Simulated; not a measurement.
**How little is enough? Convergence of the optics of RbScS2**

Aim: the cheapest settings that give the static response of RbScS2 within 1 % of the best run.

Method: DFT, PBE, plane-wave PAW, default files, scalar-relativistic, independent-particle optical response without local fields.

## Step 1: The starting structure

The structure is trigonal, space group R-3m (No. 166). The conventional cell has a = 3.830 Å, b = 3.830 Å, c = 22.656 Å, α = 90.00°, β = 90.00°, γ = 120.00°. Rb has 6 S at 3.25 Å nearest. Sc has 6 S at 2.61 Å nearest. S has 3 Sc at 2.61 Å and 3 Rb at 3.25 Å nearest. Farther neighbours and most contacts between anions are not listed.

Coordinates:

```cif
data_structure
_symmetry_space_group_name_H-M 'P 1'
_symmetry_Int_Tables_number 1
_cell_length_a 7.8691
_cell_length_b 7.8691
_cell_length_c 7.8691
_cell_angle_alpha 28.169
_cell_angle_beta 28.169
_cell_angle_gamma 28.169
_cell_volume 95.93
loop_
_atom_site_label
_atom_site_type_symbol
_atom_site_fract_x
_atom_site_fract_y
_atom_site_fract_z
_atom_site_occupancy
Rb1 Rb 0.00000 0.00000 0.00000 1
Sc2 Sc 0.50000 0.50000 0.50000 1
S3 S 0.77189 0.77189 0.77189 1
S4 S 0.22811 0.22811 0.22811 1
```

## Step 2: Ground state and bands

First the ground state: is it a metal or has it a gap?

input.yaml

```yaml
crystal:
  lattice:
    - [1.91495, 1.105596898, 7.552]
    - [-1.91495, 1.105596898, 7.552]
    - [0.0, -2.211193796, 7.552]
  atoms:
    - { symbol: Rb, position: [0.0, 0.0, 0.0] }
    - { symbol: Sc, position: [0.5, 0.5, 0.5] }
    - { symbol: S, position: [0.77189, 0.77189, 0.77189] }
    - { symbol: S, position: [0.22811, 0.22811, 0.22811] }
kpoints:
  mp_grid: { grid: [7, 7, 7] }
  band_path:
    path:
      - [[0.0, 0.0, 0.0], [0.5, 0.0, 0.0], [0.5, 0.1809549, -0.1809549]]
      - [[0.8190451, 0.5, 0.1809549], [0.5, 0.5, 0.5], [0.0, 0.0, 0.0], [0.34047745, 0.0, -0.34047745]]
      - [[0.65952255, 0.34047745, 0.0], [0.5, 0.5, 0.0], [0.65952255, 0.65952255, 0.1809549], [0.5, 0.5, 0.5]]
      - [[0.5, 0.0, 0.0], [0.8190451, 0.34047745, 0.34047745]]
    npoints: 5
scf:
  occupations: { method: fermi_dirac, width: 0.05 }
  n_extra_bands: 8
hamiltonian:
  xc: pbe
  pseudopotentials: { kind: paw }
output:
  forces: true
  stress: true
  populations: true
  write_bands: true
```

The run is started by

```bash
dft run input.yaml --threads 4 --pin off --max-ram 8192MiB --backend cpu --events-out ev --progress --plain --runs-dir out
```

Log:

```text
[...]
Crystal: 4 atoms, lattice volume = 95.933 Å³
Basis set: ecut = 420 eV, 1885 PW (Γ), FFT grids on a1−a3, a2−a3, a3, exchange–correlation on 54×54×108 points (8 copies of the dense FFT grid, shifted against one another)
Bands: 24, of which v1, the nominal top of the filled ones, is band 16 counted from 1 (15 counted from 0)
[...]
Space group: R-3m (ITA 166), of the structure as read, at distance tolerance 4.6e-5 Å
k-points: 44 of 343
[...]
preconditioner: auto → Resta (q_TF=auto, 2.272 Å⁻¹)  ε∞=4.0  [insulator: Δε(μ)=1.758 eV  Ē_g=10.271 eV  σ=0.050 eV  W_gap=1.00  n_scr=22 (ndim 8)  ℏωp=17.8 eV  f_vac=0.015  D(μ)=0.00/eV (n_scr^D=0)  ε∞_Penn≈4.0]
[...]
SCF 1 converged in 6 iterations: F = -7214.183721 eV  dr2 = 8.38e-9
[...]
SCF converged after 6 iterations
Free energy (F): -7214.183721 eV
[...]
Fermi energy:    7.338664 eV
[...]
```

Run time: 1.9 s. Hardware: 4 threads of Arm Neoverse V2, shared host; peak memory 0.51 GiB; 6.8 s of CPU time.

There is a gap, 1.73 eV on the path, so no carriers' term is needed. The cell is left with a pressure of 1.4 GPa and forces up to 0.02 eV/Å, as it stands unrelaxed at this level.

## Step 3: Spectrum

The spectrum is a sum over vertical transitions between filled and empty bands at the fixed density, so many empty bands are needed.

input.yaml, the sections that differ from step 2:

```yaml
kpoints:
  mp_grid: { grid: [7, 7, 7] }
scf:
  occupations: { method: fixed }
output:
  optics:
    e_range: [0, 15]
    de: 0.05
    sigma: 0.15
    nscf_kmesh: { grid: [10, 10, 10] }
    bands: { spectra_wanted_up_to: 15 }
# crystal, hamiltonian: as in step 2
```

Log:

```text
[...]
Crystal: 4 atoms, lattice volume = 95.933 Å³
Basis set: ecut = 420 eV, 1885 PW (Γ), FFT grids on a1−a3, a2−a3, a3
Bands: 20, of which v1, the nominal top of the filled ones, is band 16 counted from 1 (15 counted from 0)
[...]
k-points: 44 of 343
[...]
SCF 1 converged in 8 iterations: F = -7214.183773 eV  dr2 = 5.32e-12
[...]
SCF converged after 8 iterations
Free energy (F): -7214.183773 eV
[...]
Fermi energy:    6.461890 eV
[...]
(head of the table of spectra)
# eps_inf(xx yy zz) = 6.670314 6.670314 5.785706
# eps_inf_bands = all
# eps_inf_summed_bands(xx yy zz) = 6.649872 6.649872 5.764805
# eps_inf_completed(xx yy zz) = 6.670314 6.670314 5.785706
# k_sum = mesh_cells
# eps2_relative_error = 0.0016
# eps_inf_relative_error = 0.0038
# f_sum_n_eff(xx yy zz) = 25.070168 25.070168 25.026388 of n_electrons = 32.000000
# f_sum_n_eff_momentum_only(xx yy zz) = 27.108220 27.108220 27.085990
# n_bands = 48
# n_bands_set_by = photon_energy
# valid_up_to_ev = 19.958998
# evaluated_top_ev = 72.250000
# all_electron_strengths = true
# band_completion = completed
# lanczos_steps = 7
# wanted_up_to_ev = 15.000000
# change_inside_cells = 0.0001 (estimated)
```

It took 34 s on 4 threads; peak memory 1.8 GiB.

The Im ε has structure finer than the step of the table below, so its rows give means over 0.5 eV, whole bins alone (the curve runs from 0 to 15 eV). Peaks (eV: height): E ∥ x or y 2.95: 11.1, 4.65: 8.44, 7.50: 5.18; E ∥ z 4.75: 9.06, 7.60: 7.20.

Table of Im ε by photon energy; means over each step:

```tsv
photon energy (eV)	E ∥ x or y	E ∥ z
1.5	0	0
2.0	0.00173	1.8e-4
2.5	2.83	0.925
3.0	10.0	4.07
3.5	4.61	3.66
4.0	4.43	3.60
4.5	7.71	6.17
5.0	7.07	7.15
5.5	6.69	5.75
6.0	5.78	4.55
6.5	2.86	4.43
7.0	2.44	4.87
7.5	4.73	6.82
8.0	3.00	5.94
8.5	2.92	3.77
9.0	3.17	3.14
9.5	3.00	2.83
10.0	2.67	2.66
10.5	2.22	2.37
11.0	2.26	2.39
11.5	2.12	2.12
12.0	2.05	1.92
12.5	1.92	1.69
13.0	1.75	1.35
13.5	1.24	1.17
14.0	1.43	0.903
14.5	1.69	1.11
```

## Step 4: K-mesh of the sum at mesh points

A plain sum over mesh points converges slowly, because sharp features of the joint density of states are sampled at few places.

input.yaml: that of step 3 with these lines changed.

```diff
@@ -22,3 +22,4 @@
     sigma: 0.15
-    nscf_kmesh: { grid: [10, 10, 10] }
+    nscf_kmesh: { grid: [4, 4, 4] }
+    kdotp_interpolation: "off"
     bands: { spectra_wanted_up_to: 15 }
```

The other runs of the series differ from it in this setting alone.

```tsv
k-mesh of the sum at mesh points	electronic dielectric constant ε∞, mean over x, y and z (by symmetry where fewer were run)	against the last (%)	curve against the last (%)	time	memory (GiB)
4×4×4	6.963	+9.21	28.9	3.7 s	0.47
6×6×6	6.522	+2.30	14.0	5.2 s	0.52
7×7×7	6.446	+1.11	11.0	6.5 s	0.58
10×10×10	6.383	+0.11	5.3	13 s	0.9
13×13×13	6.376	+0.01	2.8	25 s	1.4
18×18×18	6.376	+0.00	0.0	59 s	3
```

The curve's departure is the area between Im ε of a run and of the last, over the area under the last, as far as both reach. Times are for 4 threads of Arm Neoverse V2, shared host.

The Im ε, E ∥ x or y has structure finer than the step of the table below, so its rows give means over 0.5 eV, whole bins alone (the curve runs from 0 to 15 eV). Peaks (eV: height): 4×4×4 2.90: 20.4, 4.55: 8.67, 5.60: 7.98, 7.25: 6.98, 8.80: 4.79; 10×10×10 2.85: 10.0, 4.75: 8.64, 7.55: 4.59; 18×18×18 2.95: 11.4, 4.60: 8.43, 7.50: 5.27.

The runs together, line E ∥ x or y. The Im ε, E ∥ x or y by photon energy; means over each step:

```tsv
photon energy (eV)	4×4×4	10×10×10	18×18×18
1.5	0	0	0
2.0	0.0305	0.00503	0.00224
2.5	7.57	3.26	2.84
3.0	14.6	9.25	9.99
3.5	2.32	5.24	4.63
4.0	4.32	4.07	4.41
4.5	7.85	7.78	7.72
5.0	6.51	7.13	7.06
5.5	6.73	6.59	6.69
6.0	5.45	5.87	5.79
6.5	3.37	2.81	2.86
7.0	3.05	2.59	2.44
7.5	5.46	4.50	4.75
8.0	2.01	3.13	2.99
8.5	3.09	2.92	2.91
9.0	3.62	3.15	3.18
9.5	2.23	3.05	3.00
10.0	2.21	2.60	2.67
10.5	1.80	2.23	2.22
11.0	2.46	2.32	2.26
11.5	2.72	2.08	2.12
12.0	2.52	2.00	2.05
12.5	1.91	1.98	1.92
13.0	1.50	1.73	1.75
13.5	1.54	1.25	1.25
14.0	1.39	1.44	1.43
14.5	1.52	1.69	1.69
```

From 10×10×10 on, the result stays within 1 % of the last run, at 23 % of its time. The whole curve is within 5 % from 13×13×13 on.

## Step 5: K-mesh with k·p interpolation

Interpolation inside the mesh's cells should converge on much coarser meshes.

input.yaml: that of step 4 with these lines changed.

```diff
@@ -23,3 +23,2 @@
     nscf_kmesh: { grid: [4, 4, 4] }
-    kdotp_interpolation: "off"
     bands: { spectra_wanted_up_to: 15 }
```

The other runs of the series differ from it in this setting alone.

```tsv
k-mesh with k·p interpolation	electronic dielectric constant ε∞, mean over x, y and z (by symmetry where fewer were run)	against the last (%)	main peak (eV)	curve against the last (%)	time	memory (GiB)
4×4×4	6.375	-0.01	2.94	0.1	8.9 s	0.76
6×6×6	6.375	-0.01	2.94	0.0	20 s	0.99
8×8×8	6.375	-0.00	2.94	0.0	39 s	1.3
10×10×10	6.375	-0.00	2.94	0.1	34 s	1.8
14×14×14	6.376	+0.00	2.94	0.0	75 s	3.2
```

Times are for 4 threads of Arm Neoverse V2, shared host.

The Im ε, E ∥ x or y has structure finer than the step of the table below, so its rows give means over 0.5 eV, whole bins alone (the curve runs from 0 to 15 eV). Peaks (eV: height): 4×4×4 2.95: 11.1, 4.65: 8.44, 7.50: 5.18; 8×8×8 2.95: 11.1, 4.65: 8.45, 7.50: 5.18; 14×14×14 2.95: 11.1, 4.65: 8.45, 7.50: 5.18.

The runs together, line E ∥ x or y. Im ε, E ∥ x or y against photon energy; means over each step:

```tsv
photon energy (eV)	4×4×4	8×8×8	14×14×14
1.5	0	0	0
2.0	0.00175	0.00176	0.00175
2.5	2.83	2.83	2.83
3.0	9.99	10.0	10.0
3.5	4.61	4.60	4.60
4.0	4.43	4.43	4.43
4.5	7.71	7.71	7.71
5.0	7.07	7.07	7.07
5.5	6.69	6.69	6.69
6.0	5.79	5.78	5.78
6.5	2.86	2.86	2.86
7.0	2.45	2.44	2.44
7.5	4.73	4.73	4.73
8.0	3.00	3.00	3.00
8.5	2.92	2.92	2.92
9.0	3.17	3.17	3.17
9.5	3.00	3.00	3.00
10.0	2.67	2.67	2.67
10.5	2.21	2.21	2.21
11.0	2.26	2.26	2.26
11.5	2.12	2.12	2.12
12.0	2.04	2.05	2.05
12.5	1.92	1.92	1.92
13.0	1.74	1.75	1.75
13.5	1.24	1.24	1.24
14.0	1.43	1.43	1.43
14.5	1.69	1.69	1.69
```

Even the cheapest run, 4×4×4, lies within 1 % of the last. The whole curve is within 5 % from 4×4×4 on.

## Step 6: Number of bands

Each empty band adds transitions at higher energy and a little to the static response.

input.yaml: that of step 5 with these lines changed.

```diff
@@ -22,3 +22,3 @@
     sigma: 0.15
-    nscf_kmesh: { grid: [4, 4, 4] }
-    bands: { spectra_wanted_up_to: 15 }
+    nscf_kmesh: { grid: [10, 10, 10] }
+    bands: { spectra_wanted_up_to: 6 }
```

The other runs of the series differ from it in this setting alone.

```tsv
number of bands	ε∞ from the summed bands alone	against the last (%)	main peak (eV)	time	memory (GiB)
30 bands	6.081	-4.55	2.94	25 s	1.4
38 bands	6.324	-0.72	2.94	29 s	1.6
48 bands	6.355	-0.24	2.94	34 s	1.8
71 bands	6.365	-0.08	2.94	40 s	2
119 bands	6.37	+0.00	2.94	61 s	2.6
```

Times are for 4 threads of Arm Neoverse V2, shared host.

The runs together, line E ∥ x or y. Im ε, E ∥ x or y against photon energy; read off at these points:

```tsv
photon energy (eV)	30 bands	48 bands = 119 bands
2.00	0	0
2.20	0.00531	0.00525
2.40	0.515	0.511
2.60	4.31	4.30
2.80	9.81	9.81
2.95	11.1	11.1
3.00	10.9	10.9
3.20	8.47	8.47
3.40	5.02	5.03
3.60	3.68	3.68
3.80	3.55	3.55
4.00	4.13	4.13
4.20	5.78	5.78
4.40	7.27	7.27
4.60	8.42	8.42
4.65	8.44	8.44
4.80	8.08	8.08
5.00	6.85	6.85
5.20	6.44	6.44
5.40	6.80	6.80
5.60	6.81	6.81
5.80	5.80	5.79
6.00	6.28	6.28
6.20	5.05	5.04
```

From 38 bands on, the result stays within 1 % of the last run, at 47 % of its time. With the program's estimate for the higher bands added, the runs give 6.375 to 6.376, so the estimate removes most of this error.

## Step 7: Basis size

The basis has to describe filled and empty states alike.

input.yaml: that of step 6 with these lines changed.

```diff
@@ -17,2 +17,4 @@
   pseudopotentials: { kind: paw }
+basis:
+  ecutwfc: 230.0
 output:
@@ -23,2 +25,2 @@
     nscf_kmesh: { grid: [10, 10, 10] }
-    bands: { spectra_wanted_up_to: 6 }
+    bands: { spectra_wanted_up_to: 15 }
```

The other runs of the series differ from it in this setting alone.

```tsv
basis size	electronic dielectric constant ε∞, mean over x, y and z (by symmetry where fewer were run)	against the last (%)	main peak (eV)	curve against the last (%)	time	memory (GiB)
230 eV	6.338	-0.60	2.94	2.0	19 s	1.6
290 eV	6.372	-0.05	2.94	0.3	23 s	1.6
360 eV	6.375	-0.01	2.94	0.0	28 s	1.7
420 eV	6.375	-0.00	2.94	0.0	34 s	1.8
520 eV	6.375	-0.00	2.94	0.0	41 s	1.9
670 eV	6.376	+0.00	2.94	0.0	56 s	2.1
```

Times are for 4 threads of Arm Neoverse V2, shared host.

Even the cheapest run, 230 eV, lies within 1 % of the last. The whole curve is within 5 % from 230 eV on.

## Step 8: K-mesh of the static perturbation run

This series holds local fields and the functional's kernel, unlike the sums above. Perturbation theory needs no empty bands, but the field response converges with the mesh more slowly than the energy.

input.yaml, the sections that differ from step 7:

```yaml
kpoints:
  mp_grid: { grid: [4, 4, 4] }
dielectric:
  field_mesh: kpoints
# crystal, scf, hamiltonian: as in step 7
# basis: removed
# output: removed
```

The other runs of the series differ from it in this setting alone.

```tsv
k-mesh of the static perturbation run	electronic dielectric constant ε∞, mean over x, y and z (by symmetry where fewer were run)	against the last (%)	time	memory (GiB)
4×4×4	5.366	-5.07	11 s	0.76
5×5×5	5.51	-2.53	18 s	0.85
7×7×7	5.623	-0.52	45 s	1.2
9×9×9	5.653	+0.00	91 s	1.9
```

Times are for 4 threads of Arm Neoverse V2, shared host.

From 7×7×7 on, the result stays within 1 % of the last run, at 49 % of its time.

## Step 9: What came out

| Quantity | Value |
| --- | --- |
| k-mesh of the sum at mesh points | 10×10×10 (6.383, 13 s) |
| k-mesh with k·p interpolation | 4×4×4 (6.375, 8.9 s) |
| number of bands | 38 bands (6.324, 29 s) |
| basis size | 230 eV (6.338, 19 s) |
| k-mesh of the static perturbation run | 7×7×7 (5.623, 45 s) |

What this shows: Settings that hold the static response within 1 %: k-mesh of the sum at mesh points: 10×10×10; k-mesh of the static perturbation run: 7×7×7; number of bands (summed bands alone): 38 bands; basis size: 230 eV; k-mesh with k·p interpolation: 4×4×4. The static response is most sensitive to the k-mesh of the sum at mesh points, where the cheapest run is off by 9.2 %. For the whole curve within 5 %: k-mesh of the sum at mesh points: 13×13×13; k-mesh with k·p interpolation: 4×4×4; basis size: 230 eV. Converging each setting alone doesn't prove that they hold together. Convergence concerns the numerics only. In the base spectrum excitons and phonon-assisted transitions are missing, and so are local fields; PBE gaps are as a rule too small, which pulls the onset down and ε∞ up. In the base run ε includes the program's bounded estimate of what the bands above those summed add.

[Logs are printed without paths, hosts, clocks, repeated set-up lines and the standing remarks that a program may print on its own settings, such as how far it seeks lower states.]

[Hosts, paths, dates, database ids (printed as entryN), source tags and the programs' standing remarks are cut or masked in the printed files.]
